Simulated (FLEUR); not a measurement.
# Fe3Ge: cost and accuracy of all numerical settings together

Aim: see how far the moments and order energies of Fe3Ge move with all numerical settings together, and what each rung costs.

Program: FLEUR MaX-R8.1. Level of theory: PBE; all-electron FLAPW, Dirac cores, scalar-relativistic bands. Results are calculated unless marked as measured.

Report form: the programs' logs are mostly left out.

## (1) The starting structure

It takes space group Pm-3m (No. 221, cubic). The conventional cell has a = 3.661 Å, b = 3.661 Å, c = 3.661 Å, α = 90.00°, β = 90.00°, γ = 90.00°. Nearest to Fe lie 4 Ge at 2.59 Å and 8 Fe at 2.59 Å. Ge has 12 Fe at 2.59 Å nearest. Farther neighbours are not listed.

The cell comes from a database of computed structures and need not be the stable phase.

## (2) Rung 1 (Kmax 2.34 1/bohr, mesh 4×4×4), start ferro +++

Kmax, the angular cutoffs and the mesh rise along the ladder, not all at every rung.

inpgen writes inp.xml from crystal.txt; cutoffs, mixing, functional, smearing and local orbitals are then set in the file. The k list default-1 (kpts.xml, not shown) is a Γ-centred 4×4×4 mesh; where the ranks do not divide the number of points, some are split in two of half the weight.

Contents of inp.xml:

```
<?xml version="1.0" encoding="UTF-8" standalone="no"?>
<fleurInput fleurInputVersion="0.39">
   <comment>
      Fe3Ge
   </comment>
   <calculationSetup>
      <cutoffs Kmax="2.34" Gmax="7.0" GmaxXC="7.0" numbands="0"/>
      <scfLoop itmax="90" minDistance="0.00002" maxIterBroyd="15" imix="Anderson" alpha="0.05" precondParam="0.0" spinf="2.0" sdNocoIR="T"/>
      <coreElectrons ctail="T" frcor="F" kcrel="0" coretail_lmax="0"/>
      <xcFunctional name="pbe" relativisticCorrections="F"/>
      <magnetism jspins="2"/>
      <soc l_soc="F" theta="0.0" phi="0.0" spav="F"/>
      <expertModes spex="0" secvar="F"/>
      <geometryOptimization l_f="F" forcealpha="1.0" forcemix="BFGS" epsdisp="0.00001" epsforce="0.00001"/>
      <ldaU l_linMix="F" mixParam="0.05" spinf="1.0"/>
   </calculationSetup>
   <cell>
      <bzIntegration valenceElectrons="62.0" mode="hist" fermiSmearingEnergy="0.00293995">
         <kPointListSelection listName="default-1"/>
         <xi:include xmlns:xi="http://www.w3.org/2001/XInclude" href="kpts.xml"> </xi:include>
      </bzIntegration>
      <xi:include xmlns:xi="http://www.w3.org/2001/XInclude" href="sym.xml"> </xi:include>
      <bulkLattice scale="1.0">
         <bravaisMatrix>
            <row-1>    6.9173434617558840     0.0000000000000000     0.0000000000000000</row-1>
            <row-2>    0.0000000000000000     6.9173434617558840     0.0000000000000000</row-2>
            <row-3>    0.0000000000000000     0.0000000000000000     6.9173434617558840</row-3>
         </bravaisMatrix>
      </bulkLattice>
   </cell>
   <atomSpecies>
      <species name="Iron (Fe) 2.800" element="Fe" atomicNumber="26">
         <mtSphere radius="2.38" gridPoints="787" logIncrement="0.016"/>
         <atomicCutoffs lmax="6" lnonsphr="4"/>
         <electronConfig flipSpins="F">
            <coreConfig>(1s1/2) (2s1/2) (2p1/2) (2p3/2)</coreConfig>
            <valenceConfig>(3s1/2) (3p1/2) (3p3/2) (4s1/2) (3d3/2) (3d5/2)</valenceConfig>
            <stateOccupation state="(3d3/2)" spinUp="1.4" spinDown="1.0"/>
            <stateOccupation state="(3d5/2)" spinUp="3.0" spinDown="0.6"/>
         </electronConfig>
         <energyParameters s="4" p="4" d="3" f="4"/>
         <lo type="SCLO" l="0" n="3" eDeriv="0"/>
         <lo type="SCLO" l="1" n="3" eDeriv="0"/>
      </species>
      <species name="Germanium (Ge)" element="Ge" atomicNumber="32">
         <mtSphere radius="2.38" gridPoints="787" logIncrement="0.016"/>
         <atomicCutoffs lmax="6" lnonsphr="4"/>
         <electronConfig flipSpins="F">
            <coreConfig>(1s1/2) (2s1/2) (2p1/2) (2p3/2) (3s1/2) (3p1/2) (3p3/2)</coreConfig>
            <valenceConfig>(4s1/2) (3d3/2) (3d5/2) (4p1/2) (4p3/2)</valenceConfig>
            <stateOccupation state="(4p1/2)" spinUp="0.333333" spinDown="0.333333"/>
            <stateOccupation state="(4p3/2)" spinUp="0.666667" spinDown="0.666667"/>
         </electronConfig>
         <energyParameters s="4" p="4" d="3" f="4"/>
      </species>
   </atomSpecies>
   <atomGroups>
      <atomGroup species="Iron (Fe) 2.800">
         <relPos label="                   1">.0000000000 1.000/2.000 1.000/2.000</relPos>
         <relPos label="                   2">1.000/2.000 1.000/2.000 .0000000000</relPos>
         <relPos label="                   3">1.000/2.000 .0000000000 1.000/2.000</relPos>
         <force calculate="T" relaxXYZ="TTT"/>
      </atomGroup>
      <atomGroup species="Germanium (Ge)">
         <relPos label="                   4">.0000000000 .0000000000 .0000000000</relPos>
         <force calculate="T" relaxXYZ="TTT"/>
      </atomGroup>
   </atomGroups>
   <output dos="F" band="F" slice="F">
      <bandDOS minEnergy="-.5*Htr" maxEnergy="0.5*Htr" sigma="0.015" storeEVData="T"/>
      <plotting iplot="0" polar="F">
         <plot TwoD="T" vec1="  1.0  0.0  0.0" vec2="  0.0  1.0  0.0" vec3="  0.0  0.0  1.0" zero="  0.0  0.0  0.0" file="plot"/>
      </plotting>
      <moessbauerParams electricFieldGradient="F" isomerShift="F" coreHyperfine="F" valenceHyperfine="F"/>
   </output>
</fleurInput>
```

Contents of crystal.txt:

```
Fe3Ge
&input film=F cartesian=F /
3.66050052000  0.00000000000  0.00000000000
0.00000000000  3.66050052000  0.00000000000
0.00000000000  0.00000000000  3.66050052000
1.8897261246
1.0 1.0 1.0

4
26 0.00000000000  0.50000000000  0.50000000000 : 2.800
26 0.50000000000  0.50000000000  0.00000000000 : 2.800
26 0.50000000000  0.00000000000  0.50000000000 : 2.800
32 0.00000000000  0.00000000000  0.00000000000

&kpt div1=4 div2=4 div3=4 gamma=T /
```

Started as:

```bash
$ OMP_NUM_THREADS=1 inpgen -f crystal.txt > inpgen.log  # inp.xml is then edited as shown
$ OMP_NUM_THREADS=1 mpirun -n 4 fleur_MPI > fleur.log
```

Elapsed: 5.5 s, on 4 MPI ranks of Intel Xeon 6975P-C (Granite Rapids), shared host; peak memory 0.21 GiB.

Spin moment in the muffin-tin sphere by atom:

```csv
atom,spin moment in the muffin-tin sphere (μB)
Fe1,2.26
Fe2,2.26
Fe3,2.26
Ge4,-0.09
```

This step gave:

- free energy: -161004.6635 eV
- program's band gap on this mesh (in a metal only a level spacing): 0 eV
- magnetization: 6.797 μB
- final state: ferromagnetic, with opposed induced moments

After 24 cycles the largest moment stands at 2.26 μB.

## (3) Rung 1 (Kmax 2.34 1/bohr, mesh 4×4×4), start ferri ++-

The second start gives the energy difference between the two end states, the quantity that is followed up the ladder.

Edit inp.xml of step 2 so:

```diff
@@ -44,2 +44,15 @@
       </species>
+      <species name="Iron (Fe) -2.800" element="Fe" atomicNumber="26">
+         <mtSphere radius="2.38" gridPoints="787" logIncrement="0.016"/>
+         <atomicCutoffs lmax="6" lnonsphr="4"/>
+         <electronConfig flipSpins="F">
+            <coreConfig>(1s1/2) (2s1/2) (2p1/2) (2p3/2)</coreConfig>
+            <valenceConfig>(3s1/2) (3p1/2) (3p3/2) (4s1/2) (3d3/2) (3d5/2)</valenceConfig>
+            <stateOccupation state="(3d3/2)" spinUp="1.0" spinDown="1.4"/>
+            <stateOccupation state="(3d5/2)" spinUp="0.6" spinDown="3.0"/>
+         </electronConfig>
+         <energyParameters s="4" p="4" d="3" f="4"/>
+         <lo type="SCLO" l="0" n="3" eDeriv="0"/>
+         <lo type="SCLO" l="1" n="3" eDeriv="0"/>
+      </species>
       <species name="Germanium (Ge)" element="Ge" atomicNumber="32">
@@ -60,2 +73,5 @@
          <relPos label="                   2">1.000/2.000 1.000/2.000 .0000000000</relPos>
+         <force calculate="T" relaxXYZ="TTT"/>
+      </atomGroup>
+      <atomGroup species="Iron (Fe) -2.800">
          <relPos label="                   3">1.000/2.000 .0000000000 1.000/2.000</relPos>
```

Edit crystal.txt of step 2 so:

```diff
@@ -11,3 +11,3 @@
 26 0.50000000000  0.50000000000  0.00000000000 : 2.800
-26 0.50000000000  0.00000000000  0.50000000000 : 2.800
+26 0.50000000000  0.00000000000  0.50000000000 : -2.800
 32 0.00000000000  0.00000000000  0.00000000000
```

Elapsed: 11 s, on 4 MPI ranks; peak memory 0.24 GiB.

Spin moment in the muffin-tin sphere by atom:

```csv
atom,spin moment in the muffin-tin sphere (μB)
Fe1,2.19
Fe2,2.19
Fe3,-1.60
Ge4,-0.02
```

Numbers from this step:

```
free energy                                                       : -161004.0129 eV
program's band gap on this mesh (in a metal only a level spacing) : 0.001888 eV
magnetization                                                     : 2.803 μB
final state                                                       : ferrimagnetic
```

This start lies +216.9 meV a seeded atom from the first; its largest moment is 2.19 μB.

## (4) Rung 2 (Kmax 2.88 1/bohr, mesh 6×6×6), start ferro +++

The k list default-1 (kpts.xml, not shown) is a Γ-centred 6×6×6 mesh.

Edit inp.xml of step 3 so:

```diff
@@ -6,3 +6,3 @@
    <calculationSetup>
-      <cutoffs Kmax="2.34" Gmax="7.0" GmaxXC="7.0" numbands="0"/>
+      <cutoffs Kmax="2.88" Gmax="8.6" GmaxXC="8.6" numbands="0"/>
       <scfLoop itmax="90" minDistance="0.00002" maxIterBroyd="15" imix="Anderson" alpha="0.05" precondParam="0.0" spinf="2.0" sdNocoIR="T"/>
@@ -33,3 +33,3 @@
          <mtSphere radius="2.38" gridPoints="787" logIncrement="0.016"/>
-         <atomicCutoffs lmax="6" lnonsphr="4"/>
+         <atomicCutoffs lmax="6" lnonsphr="6"/>
          <electronConfig flipSpins="F">
@@ -44,18 +44,5 @@
       </species>
-      <species name="Iron (Fe) -2.800" element="Fe" atomicNumber="26">
-         <mtSphere radius="2.38" gridPoints="787" logIncrement="0.016"/>
-         <atomicCutoffs lmax="6" lnonsphr="4"/>
-         <electronConfig flipSpins="F">
-            <coreConfig>(1s1/2) (2s1/2) (2p1/2) (2p3/2)</coreConfig>
-            <valenceConfig>(3s1/2) (3p1/2) (3p3/2) (4s1/2) (3d3/2) (3d5/2)</valenceConfig>
-            <stateOccupation state="(3d3/2)" spinUp="1.0" spinDown="1.4"/>
-            <stateOccupation state="(3d5/2)" spinUp="0.6" spinDown="3.0"/>
-         </electronConfig>
-         <energyParameters s="4" p="4" d="3" f="4"/>
-         <lo type="SCLO" l="0" n="3" eDeriv="0"/>
-         <lo type="SCLO" l="1" n="3" eDeriv="0"/>
-      </species>
       <species name="Germanium (Ge)" element="Ge" atomicNumber="32">
          <mtSphere radius="2.38" gridPoints="787" logIncrement="0.016"/>
-         <atomicCutoffs lmax="6" lnonsphr="4"/>
+         <atomicCutoffs lmax="6" lnonsphr="6"/>
          <electronConfig flipSpins="F">
@@ -73,5 +60,2 @@
          <relPos label="                   2">1.000/2.000 1.000/2.000 .0000000000</relPos>
-         <force calculate="T" relaxXYZ="TTT"/>
-      </atomGroup>
-      <atomGroup species="Iron (Fe) -2.800">
          <relPos label="                   3">1.000/2.000 .0000000000 1.000/2.000</relPos>
```

Edit crystal.txt of step 3 so:

```diff
@@ -11,5 +11,5 @@
 26 0.50000000000  0.50000000000  0.00000000000 : 2.800
-26 0.50000000000  0.00000000000  0.50000000000 : -2.800
+26 0.50000000000  0.00000000000  0.50000000000 : 2.800
 32 0.00000000000  0.00000000000  0.00000000000
 
-&kpt div1=4 div2=4 div3=4 gamma=T /
+&kpt div1=6 div2=6 div3=6 gamma=T /
```

Run time: 7.6 s. Hardware: 4 MPI ranks; peak memory 0.22 GiB.

Numbers from this step:

* free energy: -161020.9548 eV
* program's band gap on this mesh (in a metal only a level spacing): 0.006917 eV
* magnetization: 6.641 μB
* final state: ferromagnetic, with opposed induced moments
* largest moment: 2.284 μB

The largest moment moves by +0.02 μB from rung 1, at 1.5 times its CPU time.

## (5) Rung 2 (Kmax 2.88 1/bohr, mesh 6×6×6), start ferri ++-

Edit inp.xml of step 4 so:

```diff
@@ -44,2 +44,15 @@
       </species>
+      <species name="Iron (Fe) -2.800" element="Fe" atomicNumber="26">
+         <mtSphere radius="2.38" gridPoints="787" logIncrement="0.016"/>
+         <atomicCutoffs lmax="6" lnonsphr="6"/>
+         <electronConfig flipSpins="F">
+            <coreConfig>(1s1/2) (2s1/2) (2p1/2) (2p3/2)</coreConfig>
+            <valenceConfig>(3s1/2) (3p1/2) (3p3/2) (4s1/2) (3d3/2) (3d5/2)</valenceConfig>
+            <stateOccupation state="(3d3/2)" spinUp="1.0" spinDown="1.4"/>
+            <stateOccupation state="(3d5/2)" spinUp="0.6" spinDown="3.0"/>
+         </electronConfig>
+         <energyParameters s="4" p="4" d="3" f="4"/>
+         <lo type="SCLO" l="0" n="3" eDeriv="0"/>
+         <lo type="SCLO" l="1" n="3" eDeriv="0"/>
+      </species>
       <species name="Germanium (Ge)" element="Ge" atomicNumber="32">
@@ -60,2 +73,5 @@
          <relPos label="                   2">1.000/2.000 1.000/2.000 .0000000000</relPos>
+         <force calculate="T" relaxXYZ="TTT"/>
+      </atomGroup>
+      <atomGroup species="Iron (Fe) -2.800">
          <relPos label="                   3">1.000/2.000 .0000000000 1.000/2.000</relPos>
```

Edit crystal.txt of step 4 so:

```diff
@@ -11,3 +11,3 @@
 26 0.50000000000  0.50000000000  0.00000000000 : 2.800
-26 0.50000000000  0.00000000000  0.50000000000 : 2.800
+26 0.50000000000  0.00000000000  0.50000000000 : -2.800
 32 0.00000000000  0.00000000000  0.00000000000
```

The job ended after 16 s (4 MPI ranks; peak memory 0.23 GiB; 60 s of CPU time).

Numbers from this step:

| Quantity | Value |
| --- | --- |
| free energy | -161020.3352 eV |
| program's band gap on this mesh (in a metal only a level spacing) | 0.001238 eV |
| magnetization | 2.373 μB |
| final state | ferrimagnetic |
| largest moment | 2.193 μB |

This start lies +206.5 meV a seeded atom from the first, a change of -10.3 meV since rung 1; its largest moment is 2.19 μB.

## (6) Rung 3 (Kmax 3.6 1/bohr, mesh 8×8×8), start ferro +++

The k list default-1 (kpts.xml, not shown) is a Γ-centred 8×8×8 mesh.

Edit inp.xml of step 5 so:

```diff
@@ -6,3 +6,3 @@
    <calculationSetup>
-      <cutoffs Kmax="2.88" Gmax="8.6" GmaxXC="8.6" numbands="0"/>
+      <cutoffs Kmax="3.6" Gmax="10.8" GmaxXC="10.8" numbands="0"/>
       <scfLoop itmax="90" minDistance="0.00002" maxIterBroyd="15" imix="Anderson" alpha="0.05" precondParam="0.0" spinf="2.0" sdNocoIR="T"/>
@@ -33,3 +33,3 @@
          <mtSphere radius="2.38" gridPoints="787" logIncrement="0.016"/>
-         <atomicCutoffs lmax="6" lnonsphr="6"/>
+         <atomicCutoffs lmax="8" lnonsphr="6"/>
          <electronConfig flipSpins="F">
@@ -44,18 +44,5 @@
       </species>
-      <species name="Iron (Fe) -2.800" element="Fe" atomicNumber="26">
-         <mtSphere radius="2.38" gridPoints="787" logIncrement="0.016"/>
-         <atomicCutoffs lmax="6" lnonsphr="6"/>
-         <electronConfig flipSpins="F">
-            <coreConfig>(1s1/2) (2s1/2) (2p1/2) (2p3/2)</coreConfig>
-            <valenceConfig>(3s1/2) (3p1/2) (3p3/2) (4s1/2) (3d3/2) (3d5/2)</valenceConfig>
-            <stateOccupation state="(3d3/2)" spinUp="1.0" spinDown="1.4"/>
-            <stateOccupation state="(3d5/2)" spinUp="0.6" spinDown="3.0"/>
-         </electronConfig>
-         <energyParameters s="4" p="4" d="3" f="4"/>
-         <lo type="SCLO" l="0" n="3" eDeriv="0"/>
-         <lo type="SCLO" l="1" n="3" eDeriv="0"/>
-      </species>
       <species name="Germanium (Ge)" element="Ge" atomicNumber="32">
          <mtSphere radius="2.38" gridPoints="787" logIncrement="0.016"/>
-         <atomicCutoffs lmax="6" lnonsphr="6"/>
+         <atomicCutoffs lmax="8" lnonsphr="6"/>
          <electronConfig flipSpins="F">
@@ -73,5 +60,2 @@
          <relPos label="                   2">1.000/2.000 1.000/2.000 .0000000000</relPos>
-         <force calculate="T" relaxXYZ="TTT"/>
-      </atomGroup>
-      <atomGroup species="Iron (Fe) -2.800">
          <relPos label="                   3">1.000/2.000 .0000000000 1.000/2.000</relPos>
```

Edit crystal.txt of step 5 so:

```diff
@@ -11,5 +11,5 @@
 26 0.50000000000  0.50000000000  0.00000000000 : 2.800
-26 0.50000000000  0.00000000000  0.50000000000 : -2.800
+26 0.50000000000  0.00000000000  0.50000000000 : 2.800
 32 0.00000000000  0.00000000000  0.00000000000
 
-&kpt div1=6 div2=6 div3=6 gamma=T /
+&kpt div1=8 div2=8 div3=8 gamma=T /
```

Elapsed: 18 s, on 4 MPI ranks; peak memory 0.25 GiB.

Read from the output:

```yaml
free_energy: -161023.4427 eV
program_s_band_gap_on_this_mesh_in_a_metal_only_a_level_spacing: 0.01886 eV
magnetization: 6.573 μB
final_state: ferromagnetic, with opposed induced moments
largest_moment: 2.272 μB
```

The largest moment moves by -0.01 μB from rung 2, at 2.6 times its CPU time.

## (7) Rung 3 (Kmax 3.6 1/bohr, mesh 8×8×8), start ferri ++-

Edit inp.xml of step 6 so:

```diff
@@ -44,2 +44,15 @@
       </species>
+      <species name="Iron (Fe) -2.800" element="Fe" atomicNumber="26">
+         <mtSphere radius="2.38" gridPoints="787" logIncrement="0.016"/>
+         <atomicCutoffs lmax="8" lnonsphr="6"/>
+         <electronConfig flipSpins="F">
+            <coreConfig>(1s1/2) (2s1/2) (2p1/2) (2p3/2)</coreConfig>
+            <valenceConfig>(3s1/2) (3p1/2) (3p3/2) (4s1/2) (3d3/2) (3d5/2)</valenceConfig>
+            <stateOccupation state="(3d3/2)" spinUp="1.0" spinDown="1.4"/>
+            <stateOccupation state="(3d5/2)" spinUp="0.6" spinDown="3.0"/>
+         </electronConfig>
+         <energyParameters s="4" p="4" d="3" f="4"/>
+         <lo type="SCLO" l="0" n="3" eDeriv="0"/>
+         <lo type="SCLO" l="1" n="3" eDeriv="0"/>
+      </species>
       <species name="Germanium (Ge)" element="Ge" atomicNumber="32">
@@ -60,2 +73,5 @@
          <relPos label="                   2">1.000/2.000 1.000/2.000 .0000000000</relPos>
+         <force calculate="T" relaxXYZ="TTT"/>
+      </atomGroup>
+      <atomGroup species="Iron (Fe) -2.800">
          <relPos label="                   3">1.000/2.000 .0000000000 1.000/2.000</relPos>
```

Edit crystal.txt of step 6 so:

```diff
@@ -11,3 +11,3 @@
 26 0.50000000000  0.50000000000  0.00000000000 : 2.800
-26 0.50000000000  0.00000000000  0.50000000000 : 2.800
+26 0.50000000000  0.00000000000  0.50000000000 : -2.800
 32 0.00000000000  0.00000000000  0.00000000000
```

Run time: 50 s. Hardware: 4 MPI ranks; peak memory 0.28 GiB.

Read from the output:

```
free energy                                                       : -161022.8347 eV
program's band gap on this mesh (in a metal only a level spacing) : 0.005911 eV
magnetization                                                     : 2.312 μB
final state                                                       : ferrimagnetic
largest moment                                                    : 2.186 μB
```

This start lies +202.7 meV a seeded atom from the first, a change of -3.8 meV since rung 2; its largest moment is 2.19 μB.

(Part 1 of 2 ends here.)

[Logs and program files are shortened in this print: banners, set-up blocks, solver, clock and traceback lines can be left out without a mark of their own.]

[Logs are printed without paths, hosts, clocks, repeated set-up lines and the standing remarks that a program may print on its own settings, such as how far it seeks lower states.]

[Hosts, paths, dates, database ids (printed as entryN), source tags and the programs' standing remarks are cut or masked in the printed files.]

[Where a cell is said to come from a database of computed structures, the database is the Materials Project.]
